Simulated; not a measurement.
# Cr_Si in SiO2 (P3_121), charge 0

One charge state (0) of a substitutional impurity in SiO2 (P3_121), run in a cell of 72 host atoms with 1 Si taken out and 1 Cr put in.

Main program and level: unnamed code; plane-wave PAW DFT, r2SCAN; relaxation and single points of a defect supercell.

**1. The structure**

The cell holds 72 atoms: 23 Si, 48 O and 1 Cr. Its edges and angles: a = 9.842 Å, b = 9.842 Å, c = 10.833 Å, α = 90.0°, β = 90.0°, γ = 120.0°. It derives from SiO2 (space group P3_121). Nearest the centre at fractional (0.266, 0.266, 0.500): Cr10 at 0.00 Å, O9 at 1.61 Å, O14 at 1.61 Å, O16 at 1.62 Å, O4 at 1.62 Å, Si30 at 3.06 Å, Si38 at 3.06 Å, Si12 at 3.06 Å.

Known beforehand: the electronic dielectric constant, (2.49, 2.49, 2.52), and the static one, (4.64, 4.64, 4.86), computed on the host (DFPT, PBEsol, on the r2SCAN cell), and a cell off the functional's own equilibrium shifts the ionic part.

The cell's shortest repeat is 9.8 Å.

Spin is on, and the cell's moment is fixed at 2 μB.

**2. Geometry, r2SCAN**

Each atom starts 0.05 Å or so off its site in a random direction: a symmetric start keeps its symmetry, and would miss off-centre moves and Jahn–Teller distortions. Forces are taken at one point at (¼, ¼, ¼). The moment is locked at 2 μB to get this spin state; other moments, where tried, are runs of their own.

File q0_M2.relax/input.yaml:

```yaml
crystal:
  lattice:
    - [9.84220413, 0.0, 0.0]
    - [-4.92110207, 8.52359881, 0.0]
    - [0.0, 0.0, 10.83306953]
  atoms:
    - { symbol: Si, position: [0.26551436, 0.26551436, 0.0] }
    - { symbol: Si, position: [0.0, 0.23448564, 0.33333333] }
    - { symbol: Si, position: [0.23448564, 0.0, 0.16666667] }
    - { symbol: O, position: [0.13451903, 0.2066065, 0.39229212] }
    - { symbol: O, position: [0.2933935, 0.42791253, 0.05895878] }
    - { symbol: O, position: [0.07208747, 0.36548097, 0.22562545] }
    - { symbol: O, position: [0.2066065, 0.13451903, 0.10770788] }
    - { symbol: O, position: [0.36548097, 0.07208747, 0.27437455] }
    - { symbol: O, position: [0.42791253, 0.2933935, 0.44104122] }
    - { symbol: Cr, position: [0.26551436, 0.26551436, 0.5], spin: 2.0 }
    - { symbol: Si, position: [0.0, 0.23448564, 0.83333333] }
    - { symbol: Si, position: [0.23448564, 0.0, 0.66666667] }
    - { symbol: O, position: [0.13451903, 0.2066065, 0.89229212] }
    - { symbol: O, position: [0.2933935, 0.42791253, 0.55895878] }
    - { symbol: O, position: [0.07208747, 0.36548097, 0.72562545] }
    - { symbol: O, position: [0.2066065, 0.13451903, 0.60770788] }
    - { symbol: O, position: [0.36548097, 0.07208747, 0.77437455] }
    - { symbol: O, position: [0.42791253, 0.2933935, 0.94104122] }
    - { symbol: Si, position: [0.26551436, 0.76551436, 0.0] }
    - { symbol: Si, position: [0.0, 0.73448564, 0.33333333] }
    - { symbol: Si, position: [0.23448564, 0.5, 0.16666667] }
    - { symbol: O, position: [0.13451903, 0.7066065, 0.39229212] }
    - { symbol: O, position: [0.2933935, 0.92791253, 0.05895878] }
    - { symbol: O, position: [0.07208747, 0.86548097, 0.22562545] }
    - { symbol: O, position: [0.2066065, 0.63451903, 0.10770788] }
    - { symbol: O, position: [0.36548097, 0.57208747, 0.27437455] }
    - { symbol: O, position: [0.42791253, 0.7933935, 0.44104122] }
    - { symbol: Si, position: [0.26551436, 0.76551436, 0.5] }
    - { symbol: Si, position: [0.0, 0.73448564, 0.83333333] }
    - { symbol: Si, position: [0.23448564, 0.5, 0.66666667] }
    - { symbol: O, position: [0.13451903, 0.7066065, 0.89229212] }
    - { symbol: O, position: [0.2933935, 0.92791253, 0.55895878] }
    - { symbol: O, position: [0.07208747, 0.86548097, 0.72562545] }
    - { symbol: O, position: [0.2066065, 0.63451903, 0.60770788] }
    - { symbol: O, position: [0.36548097, 0.57208747, 0.77437455] }
    - { symbol: O, position: [0.42791253, 0.7933935, 0.94104122] }
    - { symbol: Si, position: [0.76551436, 0.26551436, 0.0] }
    - { symbol: Si, position: [0.5, 0.23448564, 0.33333333] }
    - { symbol: Si, position: [0.73448564, 0.0, 0.16666667] }
    - { symbol: O, position: [0.63451903, 0.2066065, 0.39229212] }
    - { symbol: O, position: [0.7933935, 0.42791253, 0.05895878] }
    - { symbol: O, position: [0.57208747, 0.36548097, 0.22562545] }
    - { symbol: O, position: [0.7066065, 0.13451903, 0.10770788] }
    - { symbol: O, position: [0.86548097, 0.07208747, 0.27437455] }
    - { symbol: O, position: [0.92791253, 0.2933935, 0.44104122] }
    - { symbol: Si, position: [0.76551436, 0.26551436, 0.5] }
    - { symbol: Si, position: [0.5, 0.23448564, 0.83333333] }
    - { symbol: Si, position: [0.73448564, 0.0, 0.66666667] }
    - { symbol: O, position: [0.63451903, 0.2066065, 0.89229212] }
    - { symbol: O, position: [0.7933935, 0.42791253, 0.55895878] }
    - { symbol: O, position: [0.57208747, 0.36548097, 0.72562545] }
    - { symbol: O, position: [0.7066065, 0.13451903, 0.60770788] }
    - { symbol: O, position: [0.86548097, 0.07208747, 0.77437455] }
    - { symbol: O, position: [0.92791253, 0.2933935, 0.94104122] }
    - { symbol: Si, position: [0.76551436, 0.76551436, 0.0] }
    - { symbol: Si, position: [0.5, 0.73448564, 0.33333333] }
    - { symbol: Si, position: [0.73448564, 0.5, 0.16666667] }
    - { symbol: O, position: [0.63451903, 0.7066065, 0.39229212] }
    - { symbol: O, position: [0.7933935, 0.92791253, 0.05895878] }
    - { symbol: O, position: [0.57208747, 0.86548097, 0.22562545] }
    - { symbol: O, position: [0.7066065, 0.63451903, 0.10770788] }
    - { symbol: O, position: [0.86548097, 0.57208747, 0.27437455] }
    - { symbol: O, position: [0.92791253, 0.7933935, 0.44104122] }
    - { symbol: Si, position: [0.76551436, 0.76551436, 0.5] }
    - { symbol: Si, position: [0.5, 0.73448564, 0.83333333] }
    - { symbol: Si, position: [0.73448564, 0.5, 0.66666667] }
    - { symbol: O, position: [0.63451903, 0.7066065, 0.89229212] }
    - { symbol: O, position: [0.7933935, 0.92791253, 0.55895878] }
    - { symbol: O, position: [0.57208747, 0.86548097, 0.72562545] }
    - { symbol: O, position: [0.7066065, 0.63451903, 0.60770788] }
    - { symbol: O, position: [0.86548097, 0.57208747, 0.77437455] }
    - { symbol: O, position: [0.92791253, 0.7933935, 0.94104122] }
  host:
    repeats: [2, 2, 2]
    atoms:
      - { symbol: Si, position: [0.53102872, 0.53102872, 0.0] }
      - { symbol: Si, position: [0.0, 0.46897128, 0.66666667] }
      # ... 7 more atoms of the perfect host
basis:
  ecutwfc: 500
  xc_grid: 2
hamiltonian:
  xc: r2scan
  pseudopotentials: { kind: paw, paw: { folder: soft_1 } }
kpoints:
  mp_grid: { grid: [1, 1, 1], shift: [0.25, 0.25, 0.25] }
magnetization:
  spin_polarized: true
  initial_magnetization: 2
  spin_locking: { lock_magnetization: hard }
scf:
  occupations: { method: fixed }
  max_iter: 80
output:
  forces: true
  charged_corrections:
    epsilon: [2.49, 2.49, 2.52]
    static_epsilon: [4.64, 4.64, 4.86]
    defect_position: [0.265514, 0.265514, 0.5]
relax:
  f_tol: 0.02
  max_steps: 80
  random_displacement: { amplitude: 0.05, seed: 2079 }
checkpoint:
  write: "../q0_M2.relax.run"
  compress: false
  write_wavefunctions: true
  write_every: 100000
```

Command:

```sh
$ dft run input.yaml --threads 4 --pin off --max-ram 15073MiB --backend cpu --events-out ev --progress --plain --runs-dir out
```

Numbers of over 12 decimals in the logs are rounded to 6 here.

The program printed:

```text
[... repeated set-up lines and file paths are left out, and long positions are rounded to six places ...]
Warning: This run holds its total moment fixed (magnetization.spin_locking.lock_magnetization: hard) and mixes its density by anderson or broyden (scf.mixing.algorithm, typed or taken by auto). [...]
Engine: dft, aarch64-unknown-linux-gnu
Pseudopotentials: kind: paw
Pseudopotential: Si, paw, valence charge 4, recommended cutoff 500 eV (meta_gga), soft_1/Si.paw
Pseudopotential: O, paw, valence charge 6, recommended cutoff 500 eV (meta_gga), soft_1/O.paw
Pseudopotential: Cr, paw, valence charge 14, recommended cutoff 500 eV (meta_gga), soft_1/Cr.paw
Functional definition: r2SCAN
  parameter k0 = 0.174
  parameter k1 = 0.065
  parameter a1 = 4.9479
  exchange = r2scan_x(k0 = k0, k1 = k1, a1 = a1)
  correlation = r2scan_c
Crystal: 72 atoms, lattice volume = 908.797 Å³
Basis set: ecut = 500 eV, 23025 PW (Γ), exchange–correlation on 144×144×160 points (8 copies of the dense FFT grid, shifted against one another)
Bands: 270, of which v1, the nominal top of the filled ones, is band 197 counted from 1 (196 counted from 0)
Symmetry: 1 space group operations
k-points: 1
Non-local potential: Si, projectors of the file, l = 0: 2, l = 1: 2, l = 2: 1
Non-local potential: O, projectors of the file, l = 0: 2, l = 1: 2, l = 2: 1
Non-local potential: Cr, projectors of the file, l = 0: 3, l = 1: 2, l = 2: 3, l = 3: 1
PAW form: soft (Blöchl's): semilocal exchange-correlation on the pseudo side does not see the compensation charge
PAW frozen core: Si, regenerated for the run's functional (the file was generated under x = pbe(κ = 0.804, μ = 0.219515), c = pbe(β = 0.066725))
PAW frozen core: O, regenerated for the run's functional (the file was generated under x = pbe(κ = 0.804, μ = 0.219515), c = pbe(β = 0.066725))
PAW frozen core: Cr, regenerated for the run's functional (the file was generated under x = pbe(κ = 0.804, μ = 0.219515), c = pbe(β = 0.066725))
PAW one-centre angular grid: Si, 302 points (default); XC on 160 Gauss nodes
PAW one-centre angular grid: O, 302 points (default); XC on 160 Gauss nodes
PAW one-centre angular grid: Cr, 590 points (default); XC on 160 Gauss nodes
Initial density: superposition of atomic densities (chi_scale 0.1, normalization cell, long waves kept (reshape's long-wave potential 0.48 eV rms))
Starting moments: Σ|m| = 2 μB on 1 of 72 sites
Initial wavefunctions: pseudopotential atomic-orbital guess
Functional: x = r2scan, c = r2scan; τ floored in thin density (d = 2e-4 eV/Å³)
SCF iter   1: F=—  HF=-45486.828201 eV  |F-HF|=—  |Δ(HF+E_count)|=         —  Δρ=6.53e-2 (↑6.53e-2 ↓6.49e-2)  dr2=1.44e2  dr2_τ=4.06e0  dr2_m=2.24e-1  M=2.000 μB ∫|m|=2.174 μB  β_m=1.20  ethr=3.10e-3  ⟨swp⟩=4.0  Hψ=1750  notcnv=0  defer=138
preconditioner: auto → Resta (q_TF=auto, 2.374 Å⁻¹)  ε∞=2.6  [insulator: Δε(μ)=1.400 eV  Ē_g=18.891 eV  n_scr=212 (ndim 8)  ℏωp=24.2 eV  f_vac=0.005  ε∞_Penn≈2.6]
spin=Collinear: Resta preconditioning applied to the charge; magnetization (m = ρ↑ − ρ↓) channel mixes plain (no charge-response kernel on spin).
SCF iter   2: F=—  HF=-45459.034050 eV  |F-HF|=—  |Δ(HF+E_count)|=    2.78e1  Δρ=3.28e-2 (↑3.28e-2 ↓3.24e-2)  dr2=3.76e1  dr2_τ=4.10e-1  dr2_m=8.32e-3  M=2.000 μB ∫|m|=2.310 μB  β_m=1.20  ethr=3.10e-3  ⟨swp⟩=3.5  Hψ=966  notcnv=0  defer=142  κ⁻¹=1.0e0(r=1)
SCF iter   3: F=—  HF=-45456.418764 eV  |F-HF|=—  |Δ(HF+E_count)|=    2.62e0  Δρ=1.65e-2 (↑1.65e-2 ↓1.63e-2)  dr2=5.12e0  dr2_τ=9.87e-2  dr2_m=4.62e-3  M=2.000 μB ∫|m|=2.210 μB  β_m=1.20  ethr=3.10e-3  ⟨swp⟩=3.0  Hψ=867  notcnv=0  defer=141  κ⁻¹=7.1e-2(r=2)
SCF iter   4: F=—  HF=-45457.074545 eV  |F-HF|=—  |Δ(HF+E_count)|=   6.56e-1  Δρ=1.07e-2 (↑1.07e-2 ↓1.07e-2)  dr2=1.85e0  dr2_τ=4.29e-2  dr2_m=5.34e-4  M=2.000 μB ∫|m|=2.142 μB  β_m=1.20  ethr=1.30e-3  ⟨swp⟩=2.5  Hψ=563  notcnv=0  defer=142  κ⁻¹=9.8e-3(r=3)
SCF iter   5: F=—  HF=-45457.416160 eV  |F-HF|=—  |Δ(HF+E_count)|=   3.42e-1  Δρ=2.21e-3 (↑2.11e-3 ↓2.21e-3)  dr2=1.13e-1  dr2_τ=2.35e-3  dr2_m=3.70e-4  M=2.000 μB ∫|m|=2.128 μB  β_m=1.20  ethr=4.70e-4  ⟨swp⟩=3.0  Hψ=805  notcnv=0  defer=142  κ⁻¹=1.5e-3(r=4)
SCF iter   6: F=—  HF=-45457.455790 eV  |F-HF|=—  |Δ(HF+E_count)|=   3.96e-2  Δρ=9.45e-4 (↑9.11e-4 ↓9.45e-4)  dr2=2.08e-2  dr2_τ=5.24e-4  dr2_m=2.88e-5  M=2.000 μB ∫|m|=2.119 μB  β_m=1.20  ethr=2.86e-5  ⟨swp⟩=2.0  Hψ=657  notcnv=0  defer=142  κ⁻¹=1.4e-4(r=5)
SCF iter   7: F=—  HF=-45457.465152 eV  |F-HF|=—  |Δ(HF+E_count)|=   9.36e-3  Δρ=4.44e-4 (↑4.43e-4 ↓4.44e-4)  dr2=4.27e-3  dr2_τ=1.09e-4  dr2_m=2.93e-5  M=2.000 μB ∫|m|=2.120 μB  β_m=1.20  ethr=5.27e-6  ⟨swp⟩=2.5  Hψ=654  notcnv=0  defer=142  κ⁻¹=2.6e-5(r=6)
SCF iter   8: F=—  HF=-45457.469312 eV  |F-HF|=—  |Δ(HF+E_count)|=   4.16e-3  Δρ=1.90e-4 (↑1.90e-4 ↓1.87e-4)  dr2=8.54e-4  dr2_τ=1.97e-5  dr2_m=8.24e-6  M=2.000 μB ∫|m|=2.119 μB  β_m=1.20  ethr=1.08e-6  ⟨swp⟩=2.0  Hψ=749  notcnv=0  defer=142  κ⁻¹=9.0e-6(r=7)
SCF iter   9: F=—  HF=-45457.470134 eV  |F-HF|=—  |Δ(HF+E_count)|=   8.22e-4  Δρ=6.78e-5 (↑6.49e-5 ↓6.78e-5)  dr2=1.19e-4  dr2_τ=2.20e-6  dr2_m=1.69e-6  M=2.000 μB ∫|m|=2.119 μB  β_m=1.20  ethr=2.17e-7  ⟨swp⟩=2.0  Hψ=756  notcnv=0  defer=142  κ⁻¹=1.1e-6(r=8)
SCF iter  10: F=—  HF=-45457.470188 eV  |F-HF|=—  |Δ(HF+E_count)|=   5.44e-5  Δρ=3.77e-5 (↑3.73e-5 ↓3.77e-5)  dr2=3.33e-5  dr2_τ=7.42e-7  dr2_m=2.84e-7  M=2.000 μB ∫|m|=2.119 μB  β_m=1.20  ethr=3.02e-8  ⟨swp⟩=2.0  Hψ=567  notcnv=0  defer=142  κ⁻¹=7.5e-7(r=8)
SCF iter  11: F=-45457.470211 eV  HF=-45457.470206 eV  |F-HF|=5.02e-6  |Δ(HF+E_count)|=   1.82e-5  Δρ=1.31e-5 (↑1.31e-5 ↓1.29e-5)  dr2=3.59e-6  dr2_τ=1.22e-7  dr2_m=3.33e-8  M=2.000 μB ∫|m|=2.119 μB  ethr=2.54e-9  ⟨swp⟩=4.0  Hψ=1626  notcnv=0
SCF 1 converged in 11 iterations: F = -45457.470211 eV  dr2 = 3.59e-6
  greatest PAW one-centre occupation: 1.001 electrons in one spin orbital (limit 2), on the Cr atom at site 9 (counted from 0), in its partial waves of l = 0
relax step   1: F+E_penalty+E_count = -45457.47021136 eV  Δ(F+E_penalty+E_count) = +0.000e0 eV  max|allowed force component| = 7.345e0 eV/Å  Δτ_max = 0.0000 Å  (11 SCF iters, dr2 threshold 1.00e-5 eV, accepted)
[... the SCF cycles and remarks between the steps are left out from here to the last step ...]
relax step   2: F+E_penalty+E_count = -45460.49435941 eV  Δ(F+E_penalty+E_count) = -3.024e0 eV  max|allowed force component| = 2.948e0 eV/Å  Δτ_max = 0.0840 Å  (7 SCF iters, dr2 threshold 1.00e-4 eV, accepted)
relax step   3: F+E_penalty+E_count = -45462.19660496 eV  Δ(F+E_penalty+E_count) = -1.702e0 eV  max|allowed force component| = 2.624e-1 eV/Å  Δτ_max = 0.1621 Å  (8 SCF iters, dr2 threshold 1.00e-4 eV, accepted)
relax step   4: F+E_penalty+E_count = -45462.21771882 eV  Δ(F+E_penalty+E_count) = -2.111e-2 eV  max|allowed force component| = 2.963e-1 eV/Å  Δτ_max = 0.0633 Å  (8 SCF iters, dr2 threshold 4.30e-6 eV, accepted)
relax step   5: F+E_penalty+E_count = -45462.22206379 eV  Δ(F+E_penalty+E_count) = -4.345e-3 eV  max|allowed force component| = 1.720e-2 eV/Å  Δτ_max = 0.0148 Å  (6 SCF iters, dr2 threshold 5.49e-6 eV, accepted)
iter 1 solved again at ethr=1.39e-9 eV; its pass at ethr=3.10e-3 eV (dr2=5.49e-6 eV) is discarded
SCF iter   1: F=—  HF=-45462.222061 eV  |F-HF|=—  |Δ(HF+E_count)|=         —  Δρ=1.68e-5 (↑1.62e-5 ↓1.68e-5)  dr2=5.49e-6  dr2_τ=1.36e-7  dr2_m=7.97e-8  M=2.000 μB ∫|m|=2.168 μB  β_m=1.20  ethr=1.39e-9  ⟨swp⟩=1.0  Hψ=1228  notcnv=0  defer=137
SCF iter   2: F=—  HF=-45462.222062 eV  |F-HF|=—  |Δ(HF+E_count)|=   1.50e-6  Δρ=1.16e-5 (↑1.16e-5 ↓1.16e-5)  dr2=2.89e-6  dr2_τ=5.64e-8  dr2_m=3.20e-9  M=2.000 μB ∫|m|=2.168 μB  β_m=1.20  ethr=1.39e-9  ⟨swp⟩=1.0  Hψ=403  notcnv=0  defer=137  κ⁻¹=1.0e0(r=1)
SCF iter   3: F=—  HF=-45462.222064 eV  |F-HF|=—  |Δ(HF+E_count)|=   1.94e-6  Δρ=4.93e-6 (↑4.93e-6 ↓4.75e-6)  dr2=6.14e-7  dr2_τ=1.18e-8  dr2_m=3.96e-9  M=2.000 μB ∫|m|=2.168 μB  β_m=1.20  ethr=7.33e-10  ⟨swp⟩=2.0  Hψ=699  notcnv=0  defer=137  κ⁻¹=9.7e-2(r=2)
SCF iter   4: F=-45462.222065 eV  HF=-45462.222065 eV  |F-HF|=4.82e-8  |Δ(HF+E_count)|=   6.51e-7  Δρ=1.66e-6 (↑1.66e-6 ↓1.59e-6)  dr2=8.32e-8  dr2_τ=1.30e-9  dr2_m=1.64e-9  M=2.000 μB ∫|m|=2.168 μB  ethr=2.54e-11  ⟨swp⟩=2.0  Hψ=1688  notcnv=0
SCF 6 converged in 4 iterations: F = -45462.222065 eV  dr2 = 8.32e-8
relax step   6: F+E_penalty+E_count = -45462.22206494 eV  Δ(F+E_penalty+E_count) = -1.144e-6 eV  max|allowed force component| = 1.731e-2 eV/Å  Δτ_max = 0.0000 Å  (4 SCF iters, accepted)
NSCF: frozen V_eff on 1 k-points
the band table was solved once a step of the walk had ended and its energy, with any forces and stress, was formed, with the checks that follow a solve (2955 applications of the Hamiltonian). They found nothing against the state; [...]
iter 1 solved again at ethr=2.11e-11 eV; its pass at ethr=3.10e-3 eV (dr2=8.32e-8 eV) is discarded
SCF iter   1: F=—  HF=-45462.222065 eV  |F-HF|=—  |Δ(HF+E_count)|=         —  Δρ=1.66e-6 (↑1.66e-6 ↓1.59e-6)  dr2=8.33e-8  dr2_τ=1.30e-9  dr2_m=1.64e-9  M=2.000 μB ∫|m|=2.168 μB  β_m=1.20  ethr=2.11e-11  ⟨swp⟩=1.0  Hψ=1502  notcnv=0
SCF iter   2: F=-45462.222065 eV  HF=-45462.222065 eV  |F-HF|=3.41e-8  |Δ(HF+E_count)|=   2.47e-8  Δρ=1.18e-6 (↑1.18e-6 ↓1.12e-6)  dr2=4.73e-8  dr2_τ=4.25e-10  dr2_m=8.59e-11  M=2.000 μB ∫|m|=2.168 μB  ethr=2.11e-11  ⟨swp⟩=3.0  Hψ=990  notcnv=0
SCF 7 converged in 2 iterations: F = -45462.222065 eV  dr2 = 4.73e-8
NSCF: frozen V_eff on 1 k-points
the band table was solved once a step of the walk had ended and its energy, with any forces and stress, was formed, with the checks that follow a solve (1889 applications of the Hamiltonian). They found nothing against the state; [...]
SCF converged after 2 iterations
Stability not checked: this state was not tested for a lower state beside it, because the mixer in use, unlike msr1, does not test its closes by its own steps (another_mixer; see scf.mixing.algorithm and scf.lower_state_search)
Magnetization: 2.0000 μB (198.0000 up, 196.0000 down)
Absolute magnetization: 2.1775 μB (∫|ρ↑−ρ↓|, with the PAW one-centre terms)
Spin contamination: 0.0130 ħ² per cell (⟨S²⟩ above its minimum at these occupations)
Per-site moments (μB) at R_I (Å): [(2.6938831638398757e-6, 0.665772), (0.00141513, 0.663732), (3.4127413558255296e-5, 0.664725), [... 69 left out ...]
Free energy (F): -45462.222065 eV
Harris-Foulkes:  -45462.222065 eV  (|F-HF|=3.41e-8)
Internal energy: -45462.222065 eV  (E = F + TS)
E sigma→0 (E₀):  -45462.222065 eV
Fermi energy:    3.924450 (↑ 3.924450, ↓ 2.060807) eV
--- Per-component energies (eV) ---
  E_band       = -2272.072821
  E_kinetic    = 9646.385527
  E_local      = -25894.180897  (includes V_loc(G=0)·N_el)
  E_nonlocal   = 3013.958418
  E_hartree    = 9719.043734
  E_xc         = -4777.350418
  E_vxc        = -6330.749590  (∫ρ·V_xc dr)
  E_paw        = -21110.684982  (= ΣΔE_a)
  E_vpaw       = -2543.216289  (= ΣTr[D̂ρ^β])
  E_aug_tail   = 0.013915  (compensation charges beyond the density's cutoff)
  E_vtau       = 397.629170  (kinetic-family band-sum trace: ∫τ·v_τ [+ j·A + Jᵃ·Aᵃ] dr)
  E_ewald      = -16055.843900
  E_core_change = -3.563462  (= ΣΔE_core)
  E_smearing   = -0.000000  (= −TS)
  E_closure    = 0.000000  (closes the sum)
  Σ components = -45462.222065   (vs F -45462.222065, Δ=0.00e0)
--- Forces (eV/Å), atoms counted from 1 ---
  atom   1  Si    -0.00456520    -0.00162540    -0.00349148
  atom   2  Si    -0.00001474     0.00513568     0.00066441
  [... 1 atom left out ...]
  atom   4  O     -0.00079056     0.00501406    -0.00188993
  [... 4 atoms left out ...]
  atom   9  O      0.00359803     0.00089149    -0.00459459
  atom  10  Cr    -0.00762817    -0.01189553     0.00033095
  [... 1 atom left out ...]
  atom  12  Si     0.00166105    -0.00549043     0.00769043
  [... 1 atom left out ...]
  atom  14  O     -0.00327019     0.00179506     0.00260542
  [... 1 atom left out ...]
  atom  16  O      0.00389281     0.00262938    -0.00038640
  [... 13 atoms left out ...]
  atom  30  Si    -0.00085305     0.00014073    -0.00026209
  [... 1 atom left out ...]
  atom  32  O      0.00192511    -0.00003540    -0.00740548
  [... 5 atoms left out ...]
  atom  38  Si    -0.00212827     0.00063175     0.00254056
  [... 34 atoms left out ...]
  max |Σ_I F_I| component: 7.88e-4 eV/Å
--- Band table (eV) ---
  k-point 0 ↑: bands = ["-72.0803", "-42.3039", "-42.2933", "-42.2731", [... 262 left out ...] "14.9027", "14.9678", "15.0444", "15.1181"]
  k-point 0 ↓: bands = ["-69.7084", "-39.9174", "-39.8956", "-39.8752", [... 262 left out ...] "14.9120", "14.9763", "15.0547", "15.1280"]
--- Relaxed structure (6 steps of the walk, 6 accepted, 0 SCFs on fresh bases) ---
  F+E_penalty+E_count = -45462.22206494 eV   max|allowed force component| = 1.731e-2 eV/Å
  atoms:
    - { symbol: Si, position: [0.268309, 0.268593, 1.115928608800985e-5] }
    - { symbol: Si, position: [-0.001226, 0.233071, 0.329019] }
    [... 1 atom left out ...]
    - { symbol: O, position: [0.135313, 0.200385, 0.378328] }
    [... 4 atoms left out ...]
    - { symbol: O, position: [0.450772, 0.300193, 0.444594] }
    - { symbol: Cr, position: [0.270927, 0.271127, 0.500027] }
    [... 1 atom left out ...]
    - { symbol: Si, position: [0.232706, -0.001075, 0.670967] }
    [... 1 atom left out ...]
    - { symbol: O, position: [0.300406, 0.451131, 0.555467] }
    [... 1 atom left out ...]
    - { symbol: O, position: [0.199939, 0.135397, 0.621634] }
    [... 13 atoms left out ...]
    - { symbol: Si, position: [0.232889, 0.508571, 0.668554] }
    [... 1 atom left out ...]
    - { symbol: O, position: [0.292427, 0.934908, 0.557533] }
    [... 5 atoms left out ...]
    - { symbol: Si, position: [0.508388, 0.233029, 0.331392] }
    [... 34 atoms left out ...]
```

Elapsed: 3.4 min, on 4 threads of Arm Neoverse V2, shared host; peak memory 3.7 GiB; 14 min of CPU time.

The steps of the relaxation:

| step | energy less that of the first step (eV) | largest force component (eV/Å) |
| --- | --- | --- |
| 1 | 0.0000 | 7.3446 |
| 2 | -3.0241 | 2.9477 |
| 3 | -4.7264 | 0.2624 |
| 4 | -4.7475 | 0.2963 |
| 5 | -4.7519 | 0.0172 |
| 6 | -4.7519 | 0.0173 |

The atoms that moved most (Å, from the sites as typed, ahead of the random displacement, the mean shift of all atoms taken out):

```csv
atom,dx,dy,dz,length
O9,0.191,0.053,0.039,0.202
O14,-0.046,0.193,-0.038,0.202
O16,-0.070,0.003,0.151,0.167
O4,0.038,-0.058,-0.151,0.166
O40,0.108,-0.028,-0.062,0.128
O34,-0.078,0.079,0.062,0.127
Si38,0.089,-0.017,-0.021,0.093
Si30,-0.058,0.068,0.021,0.092
```

The largest force component ends at 0.0173 eV/Å, within the tolerance of 0.02 eV/Å. The energy fell by 4.75 eV, counted from the randomly displaced start.

Neighbours of Cr10 at the end:

| atom | distance (Å) |
| --- | --- |
| O9 | 1.752 |
| O14 | 1.752 |
| O16 | 1.754 |
| O4 | 1.754 |
| Si12 | 3.121 |
| Si2 | 3.122 |
| Si30 | 3.132 |
| Si38 | 3.133 |

(Continued in part 2 of 2.)

[Logs are printed without paths, hosts, clocks, repeated set-up lines and the standing remarks that a program may print on its own settings, such as how far it seeks lower states.]

[Hosts, paths, dates, database ids (printed as entryN), source tags and the programs' standing remarks are cut or masked in the printed files.]

[A defect's name tells the site on which it was built; relaxed atoms can leave that site.]

[For some hosts the program warned that the k-mesh of the response run may be too coarse for force constants and the static dielectric constant; such warnings are not shown here.]
